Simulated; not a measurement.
## Charge state +2 of Br_N in GaN (F-43m)

Wanted: the geometry of Br_N at charge +2 in GaN (F-43m), and the states that it brings. We take a cell of 54 host atoms with 1 N taken out and 1 Br put in.

Main program and level: unnamed code; plane-wave PAW DFT, r2SCAN; relaxation and single points of a defect supercell at fixed charge in a uniform background.

### 1. Starting point

The cell holds 54 atoms: 27 Ga, 26 N and 1 Br. Its edges and angles: a = 9.542 Å, b = 9.542 Å, c = 9.542 Å, α = 60.0°, β = 60.0°, γ = 60.0°. It derives from GaN (space group F-43m). Nearest the centre at fractional (0.417, 0.417, 0.417): Br28 at 0.00 Å, Ga29 at 1.95 Å, Ga45 at 1.95 Å, Ga33 at 1.95 Å, Ga27 at 1.95 Å, N46 at 3.18 Å, N34 at 3.18 Å, N16 at 3.18 Å. The cell carries charge +2.

Coordinates:

```xyz
54
Lattice="0.0000 6.7473 6.7473 6.7473 0.0000 6.7473 6.7473 6.7473 0.0000" Properties=species:S:1:pos:R:3 pbc="T T T"
Ga    0.0000    0.0000    0.0000
N     1.1245    1.1245    1.1245
Ga    2.2491    2.2491    0.0000
N     3.3736    3.3736    1.1245
Ga    4.4982    4.4982    0.0000
N     5.6227    5.6227    1.1245
Ga    2.2491    0.0000    2.2491
N     3.3736    1.1245    3.3736
Ga    4.4982    2.2491    2.2491
N     5.6227    3.3736    3.3736
Ga    6.7473    4.4982    2.2491
N     7.8718    5.6227    3.3736
Ga    4.4982    0.0000    4.4982
N     5.6227    1.1245    5.6227
Ga    6.7473    2.2491    4.4982
N     7.8718    3.3736    5.6227
Ga    8.9964    4.4982    4.4982
N    10.1209    5.6227    5.6227
Ga    0.0000    2.2491    2.2491
N     1.1245    3.3736    3.3736
Ga    2.2491    4.4982    2.2491
N     3.3736    5.6227    3.3736
Ga    4.4982    6.7473    2.2491
N     5.6227    7.8718    3.3736
Ga    2.2491    2.2491    4.4982
N     3.3736    3.3736    5.6227
Ga    4.4982    4.4982    4.4982
Br    5.6227    5.6227    5.6227
Ga    6.7473    6.7473    4.4982
N     7.8718    7.8718    5.6227
Ga    4.4982    2.2491    6.7473
N     5.6227    3.3736    7.8718
Ga    6.7473    4.4982    6.7473
N     7.8718    5.6227    7.8718
Ga    8.9964    6.7473    6.7473
N    10.1209    7.8718    7.8718
Ga    0.0000    4.4982    4.4982
N     1.1245    5.6227    5.6227
Ga    2.2491    6.7473    4.4982
N     3.3736    7.8718    5.6227
Ga    4.4982    8.9964    4.4982
N     5.6227   10.1209    5.6227
Ga    2.2491    4.4982    6.7473
N     3.3736    5.6227    7.8718
Ga    4.4982    6.7473    6.7473
N     5.6227    7.8718    7.8718
Ga    6.7473    8.9964    6.7473
N     7.8718   10.1209    7.8718
Ga    4.4982    4.4982    8.9964
N     5.6227    5.6227   10.1209
Ga    6.7473    6.7473    8.9964
N     7.8718    7.8718   10.1209
Ga    8.9964    8.9964    8.9964
N    10.1209   10.1209   10.1209
```

Known beforehand: the electronic dielectric constant, 6.00, and the static one, 10.56, computed on the host (DFPT, PBEsol, on the r2SCAN cell), and a cell off the functional's own equilibrium shifts the ionic part.

The cell's shortest repeat is 9.5 Å.

### 2. Geometry, r2SCAN

Random displacements of about 0.05 Å break the site symmetry at the start, so that the relaxation can reach a distorted minimum if there is one. Forces are taken on a 2×2×2 shifted mesh. The cell holds 2 electrons fewer than the neutral one, with a uniform background that keeps it neutral on the whole.

File qp2.relax/input.yaml:

```yaml
crystal:
  lattice:
    - [0.0, 6.74729083, 6.74729083]
    - [6.74729083, 0.0, 6.74729083]
    - [6.74729083, 6.74729083, 0.0]
  atoms:
    - { symbol: Ga, position: [0.0, 0.0, 0.0] }
    - { symbol: "N", position: [0.08333333, 0.08333333, 0.08333333] }
    - { symbol: Ga, position: [0.0, 0.0, 0.33333333] }
    - { symbol: "N", position: [0.08333333, 0.08333333, 0.41666667] }
    - { symbol: Ga, position: [0.0, 0.0, 0.66666667] }
    - { symbol: "N", position: [0.08333333, 0.08333333, 0.75] }
    - { symbol: Ga, position: [0.0, 0.33333333, 0.0] }
    - { symbol: "N", position: [0.08333333, 0.41666667, 0.08333333] }
    - { symbol: Ga, position: [0.0, 0.33333333, 0.33333333] }
    - { symbol: "N", position: [0.08333333, 0.41666667, 0.41666667] }
    - { symbol: Ga, position: [0.0, 0.33333333, 0.66666667] }
    - { symbol: "N", position: [0.08333333, 0.41666667, 0.75] }
    - { symbol: Ga, position: [0.0, 0.66666667, 0.0] }
    - { symbol: "N", position: [0.08333333, 0.75, 0.08333333] }
    - { symbol: Ga, position: [0.0, 0.66666667, 0.33333333] }
    - { symbol: "N", position: [0.08333333, 0.75, 0.41666667] }
    - { symbol: Ga, position: [0.0, 0.66666667, 0.66666667] }
    - { symbol: "N", position: [0.08333333, 0.75, 0.75] }
    - { symbol: Ga, position: [0.33333333, 0.0, 0.0] }
    - { symbol: "N", position: [0.41666667, 0.08333333, 0.08333333] }
    - { symbol: Ga, position: [0.33333333, 0.0, 0.33333333] }
    - { symbol: "N", position: [0.41666667, 0.08333333, 0.41666667] }
    - { symbol: Ga, position: [0.33333333, 0.0, 0.66666667] }
    - { symbol: "N", position: [0.41666667, 0.08333333, 0.75] }
    - { symbol: Ga, position: [0.33333333, 0.33333333, 0.0] }
    - { symbol: "N", position: [0.41666667, 0.41666667, 0.08333333] }
    - { symbol: Ga, position: [0.33333333, 0.33333333, 0.33333333] }
    - { symbol: Br, position: [0.41666667, 0.41666667, 0.41666667] }
    - { symbol: Ga, position: [0.33333333, 0.33333333, 0.66666667] }
    - { symbol: "N", position: [0.41666667, 0.41666667, 0.75] }
    - { symbol: Ga, position: [0.33333333, 0.66666667, 0.0] }
    - { symbol: "N", position: [0.41666667, 0.75, 0.08333333] }
    - { symbol: Ga, position: [0.33333333, 0.66666667, 0.33333333] }
    - { symbol: "N", position: [0.41666667, 0.75, 0.41666667] }
    - { symbol: Ga, position: [0.33333333, 0.66666667, 0.66666667] }
    - { symbol: "N", position: [0.41666667, 0.75, 0.75] }
    - { symbol: Ga, position: [0.66666667, 0.0, 0.0] }
    - { symbol: "N", position: [0.75, 0.08333333, 0.08333333] }
    - { symbol: Ga, position: [0.66666667, 0.0, 0.33333333] }
    - { symbol: "N", position: [0.75, 0.08333333, 0.41666667] }
    - { symbol: Ga, position: [0.66666667, 0.0, 0.66666667] }
    - { symbol: "N", position: [0.75, 0.08333333, 0.75] }
    - { symbol: Ga, position: [0.66666667, 0.33333333, 0.0] }
    - { symbol: "N", position: [0.75, 0.41666667, 0.08333333] }
    - { symbol: Ga, position: [0.66666667, 0.33333333, 0.33333333] }
    - { symbol: "N", position: [0.75, 0.41666667, 0.41666667] }
    - { symbol: Ga, position: [0.66666667, 0.33333333, 0.66666667] }
    - { symbol: "N", position: [0.75, 0.41666667, 0.75] }
    - { symbol: Ga, position: [0.66666667, 0.66666667, 0.0] }
    - { symbol: "N", position: [0.75, 0.75, 0.08333333] }
    - { symbol: Ga, position: [0.66666667, 0.66666667, 0.33333333] }
    - { symbol: "N", position: [0.75, 0.75, 0.41666667] }
    - { symbol: Ga, position: [0.66666667, 0.66666667, 0.66666667] }
    - { symbol: "N", position: [0.75, 0.75, 0.75] }
  host:
    repeats: [3, 3, 3]
    atoms:
      - { symbol: Ga, position: [0.0, 0.0, 0.0] }
      - { symbol: "N", position: [0.25, 0.25, 0.25] }
total_charge: 2
basis:
  ecutwfc: 500
  xc_grid: 2
hamiltonian:
  xc: r2scan
  pseudopotentials: { kind: paw, paw: { folder: soft_1 } }
kpoints:
  mp_grid: { grid: [2, 2, 2], shift: [0.5, 0.5, 0.5] }
scf:
  occupations: { method: fixed }
  max_iter: 60
output:
  forces: true
  charged_corrections:
    epsilon: 6.0
    static_epsilon: 10.56
    defect_position: [0.416667, 0.416667, 0.416667]
relax:
  f_tol: 0.02
  max_steps: 80
  random_displacement: { amplitude: 0.05, seed: 2618 }
checkpoint:
  write: "../qp2.relax.run"
  compress: false
  write_wavefunctions: true
  write_every: 100000
```

Command:

```console
$ dft run input.yaml --threads 4 --pin off --max-ram 15073MiB --backend cpu --events-out ev --progress --plain --runs-dir out
```

Numbers of over 12 decimals in the logs are rounded to 6 here.

What it wrote:

```text
[... repeated set-up lines and file paths are left out, and long positions are rounded to six places ...]
Engine: dft, aarch64-unknown-linux-gnu
Pseudopotentials: kind: paw
Pseudopotential: Ga, paw, valence charge 13, recommended cutoff 500 eV (meta_gga), soft_1/Ga.paw
Pseudopotential: N, paw, valence charge 5, recommended cutoff 500 eV (meta_gga), soft_1/N.paw
Pseudopotential: Br, paw, valence charge 7, recommended cutoff 500 eV (meta_gga), soft_1/Br.paw
Functional definition: r2SCAN
  parameter k0 = 0.174
  parameter k1 = 0.065
  parameter a1 = 4.9479
  exchange = r2scan_x(k0 = k0, k1 = k1, a1 = a1)
  correlation = r2scan_c
Crystal: 54 atoms, lattice volume = 614.353 Å³
Basis set: ecut = 500 eV, 15593 PW (Γ), exchange–correlation on 144×144×144 points (8 copies of the dense FFT grid, shifted against one another)
Bands: 297, of which v1, the nominal top of the filled ones, is band 243 counted from 1 (242 counted from 0)
Symmetry: 1 space group operations
k-points: 4 of 8 (time reversal used)
Non-local potential: Ga, projectors of the file, l = 0: 2, l = 1: 2, l = 2: 3, l = 3: 1
Non-local potential: N, projectors of the file, l = 0: 2, l = 1: 2, l = 2: 1
Non-local potential: Br, projectors of the file, l = 0: 2, l = 1: 2, l = 2: 2
PAW form: soft (Blöchl's): semilocal exchange-correlation on the pseudo side does not see the compensation charge
PAW frozen core: Ga, regenerated for the run's functional (the file was generated under x = pbe(κ = 0.804, μ = 0.219515), c = pbe(β = 0.066725))
PAW frozen core: N, regenerated for the run's functional (the file was generated under x = pbe(κ = 0.804, μ = 0.219515), c = pbe(β = 0.066725))
PAW frozen core: Br, regenerated for the run's functional (the file was generated under x = pbe(κ = 0.804, μ = 0.219515), c = pbe(β = 0.066725))
PAW one-centre angular grid: Ga, 590 points (default); XC on 160 Gauss nodes
PAW one-centre angular grid: N, 302 points (default); XC on 160 Gauss nodes
PAW one-centre angular grid: Br, 302 points (default); XC on 160 Gauss nodes
Initial density: superposition of atomic densities (chi_scale 0.1, normalization cell, long waves kept (reshape's long-wave potential 0.03 eV rms))
Initial wavefunctions: pseudopotential atomic-orbital guess
Functional: x = r2scan, c = r2scan; τ floored in thin density (d = 2e-4 eV/Å³)
SCF iter   1: F=—  HF=-115200.559838 eV  |F-HF|=—  |Δ(HF+E_count)|=         —  Δρ=1.30e-1  dr2=8.79e1  dr2_τ=7.77e0  ethr=3.10e-3  ⟨swp⟩=4.0  Hψ=3143  notcnv=0  defer=200
preconditioner: auto → Resta (q_TF=auto, 2.624 Å⁻¹)  ε∞=4.3  [insulator: Δε(μ)=3.474 eV  Ē_g=18.252 eV  n_scr=168 (ndim 8)  ℏωp=33.0 eV  f_vac=0.000  ε∞_Penn≈4.3]
SCF iter   2: F=—  HF=-115179.569320 eV  |F-HF|=—  |Δ(HF+E_count)|=    2.10e1  Δρ=5.56e-2  dr2=1.27e1  dr2_τ=1.17e0  ethr=3.10e-3  ⟨swp⟩=3.0  Hψ=2292  notcnv=0  defer=204
SCF iter   3: F=—  HF=-115179.057215 eV  |F-HF|=—  |Δ(HF+E_count)|=   5.12e-1  Δρ=1.89e-2  dr2=1.86e0  dr2_τ=1.23e-1  ethr=2.61e-3  ⟨swp⟩=3.0  Hψ=1651  notcnv=0  defer=203
SCF iter   4: F=—  HF=-115178.867396 eV  |F-HF|=—  |Δ(HF+E_count)|=   1.90e-1  Δρ=4.96e-3  dr2=8.98e-2  dr2_τ=3.50e-3  ethr=3.83e-4  ⟨swp⟩=4.0  Hψ=2289  notcnv=0  defer=208
SCF iter   5: F=—  HF=-115178.924008 eV  |F-HF|=—  |Δ(HF+E_count)|=   5.66e-2  Δρ=1.53e-3  dr2=1.34e-2  dr2_τ=1.23e-3  ethr=1.85e-5  ⟨swp⟩=3.0  Hψ=1978  notcnv=0  defer=208
SCF iter   6: F=—  HF=-115178.915819 eV  |F-HF|=—  |Δ(HF+E_count)|=   8.19e-3  Δρ=4.96e-4  dr2=1.94e-3  dr2_τ=7.70e-5  ethr=2.76e-6  ⟨swp⟩=2.0  Hψ=1970  notcnv=0  defer=208
SCF iter   7: F=—  HF=-115178.915868 eV  |F-HF|=—  |Δ(HF+E_count)|=   4.91e-5  Δρ=1.91e-4  dr2=2.48e-4  dr2_τ=3.03e-5  ethr=4.00e-7  ⟨swp⟩=2.0  Hψ=2163  notcnv=0  defer=208
SCF iter   8: F=—  HF=-115178.915860 eV  |F-HF|=—  |Δ(HF+E_count)|=   8.78e-6  Δρ=6.38e-5  dr2=2.57e-5  dr2_τ=1.80e-6  ethr=5.11e-8  ⟨swp⟩=2.0  Hψ=1954  notcnv=0  defer=208
SCF iter   9: F=-115178.915865 eV  HF=-115178.915867 eV  |F-HF|=2.53e-6  |Δ(HF+E_count)|=   7.38e-6  Δρ=2.53e-5  dr2=4.78e-6  dr2_τ=2.92e-7  ethr=2.06e-9  ⟨swp⟩=4.0  Hψ=4049  notcnv=0
SCF 1 converged in 9 iterations: F = -115178.915865 eV  dr2 = 4.78e-6
  greatest PAW one-centre occupation: 0.995 electrons in one spin orbital (limit 2), on the Ga atom at site 32 (counted from 0), in its partial waves of l = 2
relax step   1: F+E_penalty+E_count = -115178.91586456 eV  Δ(F+E_penalty+E_count) = +0.000e0 eV  max|allowed force component| = 9.350e0 eV/Å  Δτ_max = 0.0000 Å  (9 SCF iters, dr2 threshold 1.00e-5 eV, accepted)
[... the SCF cycles and remarks between the steps are left out from here to the last step ...]
relax step   2: F+E_penalty+E_count = -115186.23516740 eV  Δ(F+E_penalty+E_count) = -7.319e0 eV  max|allowed force component| = 3.948e0 eV/Å  Δτ_max = 0.1949 Å  (7 SCF iters, dr2 threshold 1.00e-4 eV, accepted)
relax step   3: F+E_penalty+E_count = -115189.02738863 eV  Δ(F+E_penalty+E_count) = -2.792e0 eV  max|allowed force component| = 9.162e-1 eV/Å  Δτ_max = 0.2000 Å  (7 SCF iters, dr2 threshold 1.00e-4 eV, accepted)
relax step   4: F+E_penalty+E_count = -115189.25792182 eV  Δ(F+E_penalty+E_count) = -2.305e-1 eV  max|allowed force component| = 9.688e-2 eV/Å  Δτ_max = 0.0866 Å  (6 SCF iters, dr2 threshold 5.25e-5 eV, accepted)
relax step   5: F+E_penalty+E_count = -115189.26069808 eV  Δ(F+E_penalty+E_count) = -2.776e-3 eV  max|allowed force component| = 3.414e-2 eV/Å  Δτ_max = 0.0094 Å  (6 SCF iters, dr2 threshold 5.87e-7 eV, accepted)
SCF iter   1: F=—  HF=-115189.260952 eV  |F-HF|=—  |Δ(HF+E_count)|=         —  Δρ=3.38e-4  dr2=2.89e-4  dr2_τ=1.52e-4  ethr=5.41e-7  ⟨swp⟩=4.0  Hψ=2688  notcnv=0  defer=208
SCF iter   2: F=—  HF=-115189.261098 eV  |F-HF|=—  |Δ(HF+E_count)|=   1.46e-4  Δρ=1.69e-4  dr2=6.05e-5  dr2_τ=9.30e-7  ethr=5.94e-8  ⟨swp⟩=2.5  Hψ=2246  notcnv=0  defer=193
SCF iter   3: F=—  HF=-115189.261040 eV  |F-HF|=—  |Δ(HF+E_count)|=   5.83e-5  Δρ=2.79e-5  dr2=7.14e-6  dr2_τ=6.35e-7  ethr=1.24e-8  ⟨swp⟩=2.0  Hψ=1907  notcnv=0  defer=193
SCF iter   4: F=—  HF=-115189.261040 eV  |F-HF|=—  |Δ(HF+E_count)|=   4.96e-8  Δρ=1.27e-5  dr2=1.31e-6  dr2_τ=1.26e-7  ethr=1.47e-9  ⟨swp⟩=2.0  Hψ=1908  notcnv=0  defer=193
SCF iter   5: F=—  HF=-115189.261040 eV  |F-HF|=—  |Δ(HF+E_count)|=   5.19e-8  Δρ=5.43e-6  dr2=2.87e-7  dr2_τ=6.69e-9  ethr=2.69e-10  ⟨swp⟩=2.0  Hψ=1936  notcnv=0  defer=193
SCF iter   6: F=-115189.261040 eV  HF=-115189.261040 eV  |F-HF|=4.48e-8  |Δ(HF+E_count)|=   3.64e-9  Δρ=2.59e-6  dr2=4.15e-8  dr2_τ=2.77e-9  ethr=2.06e-11  ⟨swp⟩=4.0  Hψ=3859  notcnv=0
SCF 6 converged in 6 iterations: F = -115189.261040 eV  dr2 = 4.15e-8
relax step   6: F+E_penalty+E_count = -115189.26103961 eV  Δ(F+E_penalty+E_count) = -3.415e-4 eV  max|allowed force component| = 1.113e-3 eV/Å  Δτ_max = 0.0015 Å  (6 SCF iters, accepted)
NSCF: frozen V_eff on 4 k-points
the band table was solved once a step of the walk had ended and its energy, with any forces and stress, was formed, with the checks that follow a solve (4650 applications of the Hamiltonian). They found nothing against the state; [...]
iter 1 solved again at ethr=8.53e-12 eV; its pass at ethr=3.10e-3 eV (dr2=4.15e-8 eV) is discarded
SCF iter   1: F=—  HF=-115189.261040 eV  |F-HF|=—  |Δ(HF+E_count)|=         —  Δρ=2.59e-6  dr2=4.15e-8  dr2_τ=2.77e-9  ethr=8.53e-12  ⟨swp⟩=1.0  Hψ=3304  notcnv=0
SCF iter   2: F=-115189.261040 eV  HF=-115189.261040 eV  |F-HF|=1.64e-9  |Δ(HF+E_count)|=   1.38e-8  Δρ=1.15e-6  dr2=9.59e-9  dr2_τ=6.07e-10  ethr=8.53e-12  ⟨swp⟩=4.0  Hψ=3490  notcnv=0
SCF 7 converged in 2 iterations: F = -115189.261040 eV  dr2 = 9.59e-9
NSCF: frozen V_eff on 4 k-points
the band table was solved once a step of the walk had ended and its energy, with any forces and stress, was formed, with the checks that follow a solve (3558 applications of the Hamiltonian). They found nothing against the state; [...]
SCF converged after 2 iterations
Free energy (F): -115189.261040 eV
Harris-Foulkes:  -115189.261040 eV  (|F-HF|=1.64e-9)
Internal energy: -115189.261040 eV  (E = F + TS)
E sigma→0 (E₀):  -115189.261040 eV
Fermi energy:    9.635763 eV
--- Per-component energies (eV) ---
  E_band       = -297.168108
  E_kinetic    = 6491.801620
  E_local      = -38410.240572  (includes V_loc(G=0)·N_el)
  E_nonlocal   = -1418.670496
  E_hartree    = 24407.782291
  E_xc         = -3243.133701
  E_vxc        = -3801.708762  (∫ρ·V_xc dr)
  E_paw        = -60018.539158  (= ΣΔE_a)
  E_vpaw       = -12179.472630  (= ΣTr[D̂ρ^β])
  E_aug_tail   = 0.000553  (compensation charges beyond the density's cutoff)
  E_vtau       = 205.557354  (kinetic-family band-sum trace: ∫τ·v_τ [+ j·A + Jᵃ·Aᵃ] dr)
  E_ewald      = -42979.701934
  E_core_change = -18.559642  (= ΣΔE_core)
  E_smearing   = -0.000000  (= −TS)
  E_closure    = 0.000000  (closes the sum)
  E_deformation_potential = 36.717270  (in the stress; not in F)
  Σ components = -115189.261040   (vs F -115189.261040, Δ=0.00e0)
--- Forces (eV/Å), atoms counted from 1 ---
  atom   1  Ga     0.00009670     0.00015950     0.00015777
  atom   2  N     -0.00042994    -0.00036795    -0.00035175
  [... 9 atoms left out ...]
  atom  12  N     -0.00021803     0.00010414    -0.00012450
  [... 3 atoms left out ...]
  atom  16  N      0.00004559    -0.00004456     0.00020150
  [... 10 atoms left out ...]
  atom  27  Ga    -0.00016422    -0.00013588    -0.00019808
  atom  28  Br    -0.00075533     0.00109126    -0.00106193
  atom  29  Ga    -0.00037607    -0.00007030    -0.00004166
  atom  30  N     -0.00019245     0.00017173    -0.00015781
  [... 2 atoms left out ...]
  atom  33  Ga     0.00044341    -0.00057314     0.00048025
  atom  34  N     -0.00004208    -0.00014238    -0.00004085
  [... 10 atoms left out ...]
  atom  45  Ga    -0.00017177     0.00004194    -0.00007835
  atom  46  N     -0.00019611     0.00018811    -0.00010255
  [... 8 atoms left out ...]
  max |Σ_I F_I| component: 3.67e-3 eV/Å
--- Charged-cell corrections in eV (Makov–Payne, q = +2.000 e, ε = 10.560) ---
  F (periodic)     = -115189.261040  (uncorrected; the corrections below are reported, never added to it)
  E_corr1          = +0.926584  (monopole, q²α_M/2εL)
  F Makov-Payne    = -115188.334456  (F + E_corr1; no measured alignment; for a localised charge, not one spread in a band: unchecked)
  no potential alignment in this run, which stands beside a crystal: run the host's input off dft write-host-input, and read the two finished runs by dft place-levels (neither reads a slab, a wire or a sheet, whose cell leaves a vacuum)
--- Band table (eV) ---
  k-point 0: bands = ["-8.2201", "-7.0232", "-6.6702", "-6.5560", [... 289 left out ...] "19.1417", "19.2465", "19.4317", "20.2414"]
  k-point 1: bands = ["-8.2112", "-6.8961", "-6.7629", "-6.6450", [... 289 left out ...] "18.8173", "18.8955", "19.2606", "19.6291"]
  [... further k-points left out ...]
--- Relaxed structure (6 steps of the walk, 6 accepted, 0 SCFs on fresh bases) ---
  F+E_penalty+E_count = -115189.26103961 eV   max|allowed force component| = 1.113e-3 eV/Å
  atoms:
    - { symbol: Ga, position: [-0.000577, 2.564822814195945e-5, 0.000269] }
    - { symbol: N, position: [0.083107, 0.083711, 0.083955] }
    [... 9 atoms left out ...]
    - { symbol: N, position: [0.078673, 0.418058, 0.752853] }
    [... 3 atoms left out ...]
    - { symbol: N, position: [0.078674, 0.752605, 0.418303] }
    [... 10 atoms left out ...]
    - { symbol: Ga, position: [0.314850, 0.315454, 0.315705] }
    - { symbol: Br, position: [0.416361, 0.416993, 0.417220] }
    - { symbol: Ga, position: [0.314866, 0.315474, 0.721862] }
    - { symbol: N, position: [0.417471, 0.418079, 0.752849] }
    [... 2 atoms left out ...]
    - { symbol: Ga, position: [0.314867, 0.721612, 0.315722] }
    - { symbol: N, position: [0.417474, 0.752603, 0.418323] }
    [... 10 atoms left out ...]
    - { symbol: Ga, position: [0.720999, 0.315475, 0.315725] }
    - { symbol: N, position: [0.751995, 0.418079, 0.418322] }
    [... 8 atoms left out ...]
```

Elapsed: 6.4 min, on 4 threads of Arm Neoverse V1, shared host; peak memory 5.2 GiB; 25 min of CPU time.

Relaxation path:

```csv
step,energy less that of the first step (eV),largest force component (eV/Å)
1,0.0000,9.3500
2,-7.3193,3.9483
3,-10.1115,0.9162
4,-10.3421,0.0969
5,-10.3448,0.0341
6,-10.3452,0.0011
```

The atoms that moved most (Å, from the sites as typed, ahead of the random displacement, the mean shift of all atoms taken out):

```csv
atom,dx,dy,dz,length
Ga27,-0.246,-0.246,-0.246,0.426
Ga29,0.246,0.246,-0.246,0.426
Ga33,0.246,-0.246,0.246,0.425
Ga45,-0.245,0.246,0.246,0.425
N34,0.023,0.015,0.023,0.035
N30,0.023,0.023,0.015,0.035
N46,0.015,0.023,0.023,0.035
N22,-0.023,0.014,-0.023,0.035
```

The largest force component ends at 0.0011 eV/Å, within the tolerance of 0.02 eV/Å. The energy fell by 10.35 eV, counted from the randomly displaced start.

Neighbours of Br28 at the end:

```csv
atom,distance (Å)
Ga27,2.373
Ga33,2.373
Ga45,2.373
Ga29,2.373
N26,3.212
N10,3.212
N22,3.212
N32,3.212
N16,3.212
N44,3.212
N12,3.212
N24,3.213
N40,3.213
N34,3.213
N30,3.213
N46,3.213
```

(Part 1 of 2 ends here.)

[Logs are printed without paths, hosts, clocks, repeated set-up lines and the standing remarks that a program may print on its own settings, such as how far it seeks lower states.]

[Hosts, paths, dates, database ids (printed as entryN), source tags and the programs' standing remarks are cut or masked in the printed files.]

[A defect's name tells the site on which it was built; relaxed atoms can leave that site.]

[For some hosts the program warned that the k-mesh of the response run may be too coarse for force constants and the static dielectric constant; such warnings are not shown here.]
